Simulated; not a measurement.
## The substitutional impurity La_Ga in GaN (P6_3mc) at charge 0

Aim: the structure, spin and electronic states of La_Ga in GaN (P6_3mc) with charge 0. The model is a cell of 72 host atoms with 1 Ga taken out and 1 La put in.

Calculated with an electronic-structure code; plane-wave PAW DFT, r2SCAN; relaxation and single points of a defect supercell.

**1. The structure**

The cell holds 72 atoms: 35 Ga, 36 N and 1 La. Its edges and angles: a = 9.550 Å, b = 9.550 Å, c = 10.368 Å, α = 90.0°, β = 90.0°, γ = 120.0°. It derives from GaN (space group P6_3mc). Nearest the centre at fractional (0.444, 0.556, 0.500): La34 at 0.00 Å, N11 at 1.95 Å, N43 at 1.95 Å, N35 at 1.95 Å, N40 at 1.95 Å, Ga9 at 3.18 Å, Ga13 at 3.18 Å, Ga41 at 3.18 Å.

Structure file:

```xyz
72
Lattice="9.5498 0.0000 0.0000 -4.7749 8.2704 0.0000 0.0000 0.0000 10.3677" Properties=species:S:1:pos:R:3 pbc="T T T"
Ga    1.5916    0.9189    2.5873
Ga    0.0000    1.8379    5.1792
N     1.5916    0.9189    4.5405
N     0.0000    1.8379    1.9486
Ga    1.5916    0.9189    7.7711
Ga    0.0000    1.8379   10.3630
N     1.5916    0.9189    9.7243
N     0.0000    1.8379    7.1324
Ga    0.0000    3.6757    2.5873
Ga   -1.5916    4.5947    5.1792
N     0.0000    3.6757    4.5405
N    -1.5916    4.5947    1.9486
Ga    0.0000    3.6757    7.7711
Ga   -1.5916    4.5947   10.3630
N     0.0000    3.6757    9.7243
N    -1.5916    4.5947    7.1324
Ga   -1.5916    6.4325    2.5873
Ga   -3.1833    7.3515    5.1792
N    -1.5916    6.4325    4.5405
N    -3.1833    7.3515    1.9486
Ga   -1.5916    6.4325    7.7711
Ga   -3.1833    7.3515   10.3630
N    -1.5916    6.4325    9.7243
N    -3.1833    7.3515    7.1324
Ga    4.7749    0.9189    2.5873
Ga    3.1833    1.8379    5.1792
N     4.7749    0.9189    4.5405
N     3.1833    1.8379    1.9486
Ga    4.7749    0.9189    7.7711
Ga    3.1833    1.8379   10.3630
N     4.7749    0.9189    9.7243
N     3.1833    1.8379    7.1324
Ga    3.1833    3.6757    2.5873
La    1.5916    4.5947    5.1792
N     3.1833    3.6757    4.5405
N     1.5916    4.5947    1.9486
Ga    3.1833    3.6757    7.7711
Ga    1.5916    4.5947   10.3630
N     3.1833    3.6757    9.7243
N     1.5916    4.5947    7.1324
Ga    1.5916    6.4325    2.5873
Ga    0.0000    7.3515    5.1792
N     1.5916    6.4325    4.5405
N     0.0000    7.3515    1.9486
Ga    1.5916    6.4325    7.7711
Ga    0.0000    7.3515   10.3630
N     1.5916    6.4325    9.7243
N     0.0000    7.3515    7.1324
Ga    7.9582    0.9189    2.5873
Ga    6.3665    1.8379    5.1792
N     7.9582    0.9189    4.5405
N     6.3665    1.8379    1.9486
Ga    7.9582    0.9189    7.7711
Ga    6.3665    1.8379   10.3630
N     7.9582    0.9189    9.7243
N     6.3665    1.8379    7.1324
Ga    6.3665    3.6757    2.5873
Ga    4.7749    4.5947    5.1792
N     6.3665    3.6757    4.5405
N     4.7749    4.5947    1.9486
Ga    6.3665    3.6757    7.7711
Ga    4.7749    4.5947   10.3630
N     6.3665    3.6757    9.7243
N     4.7749    4.5947    7.1324
Ga    4.7749    6.4325    2.5873
Ga    3.1833    7.3515    5.1792
N     4.7749    6.4325    4.5405
N     3.1833    7.3515    1.9486
Ga    4.7749    6.4325    7.7711
Ga    3.1833    7.3515   10.3630
N     4.7749    6.4325    9.7243
N     3.1833    7.3515    7.1324
```

The host's dielectric constants go in as inputs: (5.83, 5.83, 6.02) for the electrons alone, (10.10, 10.10, 11.19) with the ions, computed on the host (DFPT, PBEsol, on the r2SCAN cell), and a cell off the functional's own equilibrium shifts the ionic part.

The cell's shortest repeat is 9.5 Å.

**2. Relaxation, r2SCAN**

Each atom starts 0.05 Å or so off its site in a random direction: a symmetric start keeps its symmetry, and would miss off-centre moves and Jahn–Teller distortions. Forces are taken at one point at (¼, ¼, ¼).

q0.relax/input.yaml

```yaml
crystal:
  lattice:
    - [3.18327254, 0.0, 0.0]
    - [-1.59163627, 2.75679489, 0.0]
    - [0.0, 0.0, 5.18383161]
  atoms:
    - { symbol: Ga, position: [0.66666667, 0.33333333, 0.49910624] }
    - { symbol: Ga, position: [0.33333333, 0.66666667, 0.99910624] }
    - { symbol: "N", position: [0.66666667, 0.33333333, 0.87589376] }
    - { symbol: "N", position: [0.33333333, 0.66666667, 0.37589376] }
  supercell: [3, 3, 2]
  defects: [{ substitution: { at: 33, symbol: La } }]
basis:
  ecutwfc: 500
  xc_grid: 2
hamiltonian:
  xc: r2scan
  pseudopotentials: { kind: paw, paw: { folder: soft_1 } }
kpoints:
  mp_grid: { grid: [1, 1, 1], shift: [0.25, 0.25, 0.25] }
scf:
  occupations: { method: fixed }
  max_iter: 100
output:
  forces: true
  charged_corrections: { epsilon: [5.83, 5.83, 6.02], static_epsilon: [10.1, 10.1, 11.19] }
relax:
  f_tol: 0.02
  max_steps: 80
  random_displacement: { amplitude: 0.05, seed: 7899 }
checkpoint:
  write: "../q0.relax.run"
  compress: false
  write_wavefunctions: true
  write_every: 100000
```

Run with:

```console
$ dft run input.yaml --threads 4 --pin off --max-ram 15073MiB --backend cpu --events-out ev --progress --plain --runs-dir out
```

Numbers of over 12 decimals in the logs are rounded to 6 here.

The program printed:

```text
[... repeated set-up lines and file paths are left out, and long positions are rounded to six places ...]
Engine: dft, aarch64-unknown-linux-gnu
Pseudopotentials: kind: paw
Pseudopotential: Ga, paw, valence charge 13, recommended cutoff 500 eV (meta_gga), soft_1/Ga.paw
Pseudopotential: N, paw, valence charge 5, recommended cutoff 500 eV (meta_gga), soft_1/N.paw
Pseudopotential: La, paw, valence charge 11, recommended cutoff 500 eV (meta_gga), soft_1/La.paw
Functional definition: r2SCAN
  parameter k0 = 0.174
  parameter k1 = 0.065
  parameter a1 = 4.9479
  exchange = r2scan_x(k0 = k0, k1 = k1, a1 = a1)
  correlation = r2scan_c
Crystal: 72 atoms, lattice volume = 818.845 Å³
Basis set: ecut = 500 eV, 20899 PW (Γ), exchange–correlation on 144×144×160 points (8 copies of the dense FFT grid, shifted against one another)
Bands: 395, of which v1, the nominal top of the filled ones, is band 323 counted from 1 (322 counted from 0)
Symmetry: 1 space group operations
k-points: 1
Non-local potential: Ga, projectors of the file, l = 0: 2, l = 1: 2, l = 2: 3, l = 3: 1
Non-local potential: N, projectors of the file, l = 0: 2, l = 1: 2, l = 2: 1
Non-local potential: La, projectors of the file, l = 0: 3, l = 1: 2, l = 2: 2, l = 3: 3
PAW form: soft (Blöchl's): semilocal exchange-correlation on the pseudo side does not see the compensation charge
PAW frozen core: Ga, regenerated for the run's functional (the file was generated under x = pbe(κ = 0.804, μ = 0.219515), c = pbe(β = 0.066725))
PAW frozen core: N, regenerated for the run's functional (the file was generated under x = pbe(κ = 0.804, μ = 0.219515), c = pbe(β = 0.066725))
PAW frozen core: La, regenerated for the run's functional (the file was generated under x = pbe(κ = 0.804, μ = 0.219515), c = pbe(β = 0.066725))
PAW one-centre angular grid: Ga, 590 points (default); XC on 160 Gauss nodes
PAW one-centre angular grid: N, 302 points (default); XC on 160 Gauss nodes
PAW one-centre angular grid: La, 974 points (default); XC on 160 Gauss nodes
Initial density: superposition of atomic densities (chi_scale 0.1, normalization cell, long waves kept (reshape's long-wave potential 0.15 eV rms))
Initial wavefunctions: pseudopotential atomic-orbital guess
Functional: x = r2scan, c = r2scan; τ floored in thin density (d = 2e-4 eV/Å³)
SCF iter   1: F=—  HF=-152842.241847 eV  |F-HF|=—  |Δ(HF+E_count)|=         —  Δρ=1.19e-1  dr2=1.20e2  dr2_τ=1.16e1  ethr=3.10e-3  ⟨swp⟩=4.0  Hψ=1133  notcnv=0  defer=65
preconditioner: auto → Resta (q_TF=auto, 2.623 Å⁻¹)  ε∞=4.7  [insulator: Δε(μ)=2.730 eV  Ē_g=17.057 eV  n_scr=236 (ndim 8)  ℏωp=32.9 eV  f_vac=0.000  ε∞_Penn≈4.7]
SCF iter   2: F=—  HF=-152816.198630 eV  |F-HF|=—  |Δ(HF+E_count)|=    2.60e1  Δρ=5.33e-2  dr2=1.80e1  dr2_τ=1.34e0  ethr=3.10e-3  ⟨swp⟩=3.0  Hψ=763  notcnv=0  defer=69
SCF iter   3: F=—  HF=-152816.665937 eV  |F-HF|=—  |Δ(HF+E_count)|=   4.67e-1  Δρ=1.76e-2  dr2=2.05e0  dr2_τ=1.45e-1  ethr=2.79e-3  ⟨swp⟩=3.0  Hψ=443  notcnv=0  defer=69
SCF iter   4: F=—  HF=-152816.627044 eV  |F-HF|=—  |Δ(HF+E_count)|=   3.89e-2  Δρ=5.13e-3  dr2=1.96e-1  dr2_τ=3.23e-2  ethr=3.18e-4  ⟨swp⟩=3.0  Hψ=758  notcnv=0  defer=68
SCF iter   5: F=—  HF=-152816.634454 eV  |F-HF|=—  |Δ(HF+E_count)|=   7.41e-3  Δρ=2.45e-3  dr2=3.54e-2  dr2_τ=3.81e-3  ethr=3.03e-5  ⟨swp⟩=3.0  Hψ=656  notcnv=0  defer=70
SCF iter   6: F=—  HF=-152816.639925 eV  |F-HF|=—  |Δ(HF+E_count)|=   5.47e-3  Δρ=6.05e-4  dr2=3.99e-3  dr2_τ=1.80e-4  ethr=5.48e-6  ⟨swp⟩=2.0  Hψ=755  notcnv=0  defer=70
SCF iter   7: F=—  HF=-152816.639949 eV  |F-HF|=—  |Δ(HF+E_count)|=   2.33e-5  Δρ=2.54e-4  dr2=4.00e-4  dr2_τ=3.91e-5  ethr=6.18e-7  ⟨swp⟩=2.0  Hψ=654  notcnv=0  defer=70
SCF iter   8: F=—  HF=-152816.639827 eV  |F-HF|=—  |Δ(HF+E_count)|=   1.22e-4  Δρ=7.09e-5  dr2=3.46e-5  dr2_τ=2.26e-6  ethr=6.20e-8  ⟨swp⟩=2.0  Hψ=651  notcnv=0  defer=70
SCF iter   9: F=-152816.639853 eV  HF=-152816.639856 eV  |F-HF|=3.15e-6  |Δ(HF+E_count)|=   2.90e-5  Δρ=2.75e-5  dr2=6.12e-6  dr2_τ=7.45e-7  ethr=1.55e-9  ⟨swp⟩=4.0  Hψ=1368  notcnv=0
SCF 1 converged in 9 iterations: F = -152816.639853 eV  dr2 = 6.12e-6
  greatest PAW one-centre occupation: 0.994 electrons in one spin orbital (limit 2), on the Ga atom at site 49 (counted from 0), in its partial waves of l = 2
relax step   1: F+E_penalty+E_count = -152816.63985279 eV  Δ(F+E_penalty+E_count) = +0.000e0 eV  max|allowed force component| = 1.318e1 eV/Å  Δτ_max = 0.0000 Å  (9 SCF iters, dr2 threshold 1.00e-5 eV, accepted)
[... the SCF cycles and remarks between the steps are left out from here to the last step ...]
relax step   2: F+E_penalty+E_count = -152823.14605213 eV  Δ(F+E_penalty+E_count) = -6.506e0 eV  max|allowed force component| = 5.036e0 eV/Å  Δτ_max = 0.1948 Å  (6 SCF iters, dr2 threshold 1.00e-4 eV, accepted)
relax step   3: F+E_penalty+E_count = -152825.20790941 eV  Δ(F+E_penalty+E_count) = -2.062e0 eV  max|allowed force component| = 7.103e-1 eV/Å  Δτ_max = 0.2000 Å  (6 SCF iters, dr2 threshold 1.00e-4 eV, accepted)
relax step   4: F+E_penalty+E_count = -152825.13143791 eV  Δ(F+E_penalty+E_count) = +7.647e-2 eV  max|allowed force component| = 1.398e0 eV/Å  Δτ_max = 0.1890 Å  (6 SCF iters, dr2 threshold 3.15e-5 eV, rejected (line search))
relax step   5: F+E_penalty+E_count = -152825.26736165 eV  Δ(F+E_penalty+E_count) = -5.945e-2 eV  max|allowed force component| = 1.258e-1 eV/Å  Δτ_max = 0.0387 Å  (8 SCF iters, accepted)
relax step   6: F+E_penalty+E_count = -152825.26953632 eV  Δ(F+E_penalty+E_count) = -2.175e-3 eV  max|allowed force component| = 3.862e-2 eV/Å  Δτ_max = 0.0155 Å  (6 SCF iters, dr2 threshold 9.89e-7 eV, accepted)
relax step   7: F+E_penalty+E_count = -152825.26959258 eV  Δ(F+E_penalty+E_count) = -5.626e-5 eV  max|allowed force component| = 7.956e-2 eV/Å  Δτ_max = 0.0144 Å  (6 SCF iters, accepted)
relax step   8: F+E_penalty+E_count = -152825.26999686 eV  Δ(F+E_penalty+E_count) = -4.043e-4 eV  max|allowed force component| = 5.867e-3 eV/Å  Δτ_max = 0.0089 Å  (5 SCF iters, dr2 threshold 5.96e-7 eV, accepted)
iter 1 solved again at ethr=3.29e-11 eV; its pass at ethr=3.10e-3 eV (dr2=2.12e-7 eV) is discarded
SCF iter   1: F=—  HF=-152825.269997 eV  |F-HF|=—  |Δ(HF+E_count)|=         —  Δρ=5.36e-6  dr2=2.13e-7  dr2_τ=2.60e-8  ethr=3.29e-11  ⟨swp⟩=1.0  Hψ=999  notcnv=0  defer=66
SCF iter   2: F=-152825.269997 eV  HF=-152825.269997 eV  |F-HF|=1.38e-8  |Δ(HF+E_count)|=   4.99e-8  Δρ=2.30e-6  dr2=4.50e-8  dr2_τ=4.00e-9  ethr=1.55e-11  ⟨swp⟩=3.0  Hψ=1316  notcnv=0
SCF 9 converged in 2 iterations: F = -152825.269997 eV  dr2 = 4.50e-8
relax step   9: F+E_penalty+E_count = -152825.26999701 eV  Δ(F+E_penalty+E_count) = -1.531e-7 eV  max|allowed force component| = 5.880e-3 eV/Å  Δτ_max = 0.0000 Å  (2 SCF iters, accepted)
NSCF: frozen V_eff on 1 k-points
the band table was solved once a step of the walk had ended and its energy, with any forces and stress, was formed, with the checks that follow a solve (1495 applications of the Hamiltonian). They found nothing against the state; [...]
iter 1 solved again at ethr=6.96e-12 eV; its pass at ethr=3.10e-3 eV (dr2=4.50e-8 eV) is discarded
SCF iter   1: F=—  HF=-152825.269997 eV  |F-HF|=—  |Δ(HF+E_count)|=         —  Δρ=2.30e-6  dr2=4.50e-8  dr2_τ=4.01e-9  ethr=6.96e-12  ⟨swp⟩=1.0  Hψ=1099  notcnv=0
SCF iter   2: F=-152825.269997 eV  HF=-152825.269997 eV  |F-HF|=7.36e-9  |Δ(HF+E_count)|=   1.29e-8  Δρ=1.50e-6  dr2=2.05e-8  dr2_τ=5.41e-10  ethr=6.96e-12  ⟨swp⟩=3.0  Hψ=1045  notcnv=0
SCF 10 converged in 2 iterations: F = -152825.269997 eV  dr2 = 2.05e-8
NSCF: frozen V_eff on 1 k-points
the band table was solved once a step of the walk had ended and its energy, with any forces and stress, was formed, with the checks that follow a solve (1096 applications of the Hamiltonian). They found nothing against the state; [...]
SCF converged after 2 iterations
Free energy (F): -152825.269997 eV
Harris-Foulkes:  -152825.269997 eV  (|F-HF|=7.36e-9)
Internal energy: -152825.269997 eV  (E = F + TS)
E sigma→0 (E₀):  -152825.269997 eV
Fermi energy:    9.844254 eV
--- Per-component energies (eV) ---
  E_band       = -363.360085
  E_kinetic    = 8764.241080
  E_local      = -50259.239044  (includes V_loc(G=0)·N_el)
  E_nonlocal   = -1733.940900
  E_hartree    = 31831.887531
  E_xc         = -4261.446987
  E_vxc        = -5159.339683  (∫ρ·V_xc dr)
  E_paw        = -80520.049898  (= ΣΔE_a)
  E_vpaw       = -15919.562509  (= ΣTr[D̂ρ^β])
  E_aug_tail   = 0.000863  (compensation charges beyond the density's cutoff)
  E_vtau       = 280.704877  (kinetic-family band-sum trace: ∫τ·v_τ [+ j·A + Jᵃ·Aᵃ] dr)
  E_ewald      = -56622.869244
  E_core_change = -23.853397  (= ΣΔE_core)
  E_smearing   = -0.000000  (= −TS)
  E_closure    = 0.000000  (closes the sum)
  Σ components = -152825.269997   (vs F -152825.269997, Δ=0.00e0)
--- Forces (eV/Å), atoms counted from 1 ---
  atom   1  Ga     0.00025937    -0.00105152    -0.00248249
  atom   2  Ga    -0.00228686    -0.00238892    -0.00084190
  [... 6 atoms left out ...]
  atom   9  Ga    -0.00120181     0.00018936     0.00031324
  [... 1 atom left out ...]
  atom  11  N     -0.00161468     0.00022528    -0.00126291
  [... 1 atom left out ...]
  atom  13  Ga    -0.00179970     0.00023876     0.00139408
  [... 19 atoms left out ...]
  atom  33  Ga    -0.00156180     0.00105894    -0.00448530
  atom  34  La     0.00248006    -0.00211063     0.00091511
  atom  35  N     -0.00334488     0.00391678     0.00238545
  [... 4 atoms left out ...]
  atom  40  N      0.00239014    -0.00034331     0.00034447
  atom  41  Ga    -0.00058514    -0.00035281     0.00367581
  [... 1 atom left out ...]
  atom  43  N      0.00072692     0.00505460    -0.00052049
  [... 1 atom left out ...]
  atom  45  Ga    -0.00061967     0.00074018    -0.00257273
  [... 27 atoms left out ...]
  max |Σ_I F_I| component: 2.66e-3 eV/Å
--- Band table (eV) ---
  k-point 0: bands = ["-20.9735", "-6.9743", "-6.9003", "-6.8540", [... 387 left out ...] "18.6438", "18.6693", "18.7059", "18.7512"]
--- Relaxed structure (9 steps of the walk, 8 accepted, 0 SCFs on fresh bases) ---
  F+E_penalty+E_count = -152825.26999701 eV   max|allowed force component| = 5.880e-3 eV/Å
  atoms:
    - { symbol: Ga, position: [0.222443, 0.110978, 0.249548] }
    - { symbol: Ga, position: [0.105054, 0.219133, 0.498536] }
    [... 6 atoms left out ...]
    - { symbol: Ga, position: [0.215623, 0.441339, 0.243298] }
    [... 1 atom left out ...]
    - { symbol: N, position: [0.188477, 0.428773, 0.425526] }
    [... 1 atom left out ...]
    - { symbol: Ga, position: [0.218429, 0.442718, 0.760146] }
    [... 19 atoms left out ...]
    - { symbol: Ga, position: [0.559937, 0.440505, 0.242616] }
    - { symbol: La, position: [0.446303, 0.554440, 0.503055] }
    - { symbol: N, position: [0.573921, 0.426461, 0.424966] }
    [... 4 atoms left out ...]
    - { symbol: N, position: [0.444829, 0.555703, 0.725077] }
    - { symbol: Ga, position: [0.559227, 0.784933, 0.243292] }
    [... 1 atom left out ...]
    - { symbol: N, position: [0.571860, 0.812253, 0.425513] }
    [... 1 atom left out ...]
    - { symbol: Ga, position: [0.557790, 0.782111, 0.760163] }
    [... 27 atoms left out ...]
```

Elapsed: 4.7 min, on 4 threads of Arm Neoverse V1, shared host; peak memory 2.8 GiB; 18 min of CPU time.

Step by step:

| step | energy less that of the first step (eV) | largest force component (eV/Å) |
| --- | --- | --- |
| 1 | 0.0000 | 13.1804 |
| 2 | -6.5062 | 5.0359 |
| 3 | -8.5681 | 0.7103 |
| 4 | -8.4916 | 1.3981 |
| 5 | -8.6275 | 0.1258 |
| 6 | -8.6297 | 0.0386 |
| 7 | -8.6297 | 0.0796 |
| 8 | -8.6301 | 0.0059 |
| 9 | -8.6301 | 0.0059 |

Relaxation step 4 was tried and not accepted.

The atoms that moved most (Å, from the sites as typed, ahead of the random displacement, the mean shift of all atoms taken out):

| atom | dx | dy | dz | length |
| --- | --- | --- | --- | --- |
| N40 | 0.002 | -0.001 | 0.383 | 0.383 |
| N35 | 0.260 | -0.151 | -0.137 | 0.331 |
| N43 | -0.010 | 0.283 | -0.131 | 0.312 |
| N11 | -0.248 | -0.132 | -0.131 | 0.310 |
| Ga37 | 0.032 | -0.019 | 0.110 | 0.116 |
| Ga45 | 0.000 | 0.034 | 0.108 | 0.113 |
| Ga13 | -0.029 | -0.017 | 0.108 | 0.113 |
| Ga33 | 0.060 | -0.035 | -0.074 | 0.101 |

The largest force component ends at 0.0059 eV/Å, within the tolerance of 0.02 eV/Å. The energy fell by 8.63 eV, counted from the randomly displaced start.

Neighbours of La34 at the end:

| atom | distance (Å) |
| --- | --- |
| N35 | 2.264 |
| N43 | 2.279 |
| N11 | 2.279 |
| N40 | 2.302 |
| N36 | 3.212 |
| Ga58 | 3.215 |
| Ga26 | 3.216 |
| Ga66 | 3.230 |
| Ga2 | 3.231 |
| Ga37 | 3.246 |
| Ga42 | 3.252 |
| Ga10 | 3.252 |
| Ga45 | 3.264 |
| Ga13 | 3.264 |

[end of part 1 of 2]

[Logs are printed without paths, hosts, clocks, repeated set-up lines and the standing remarks that a program may print on its own settings, such as how far it seeks lower states.]

[Hosts, paths, dates, database ids (printed as entryN), source tags and the programs' standing remarks are cut or masked in the printed files.]

[A defect's name tells the site on which it was built; relaxed atoms can leave that site.]

[For some hosts the program warned that the k-mesh of the response run may be too coarse for force constants and the static dielectric constant; such warnings are not shown here.]
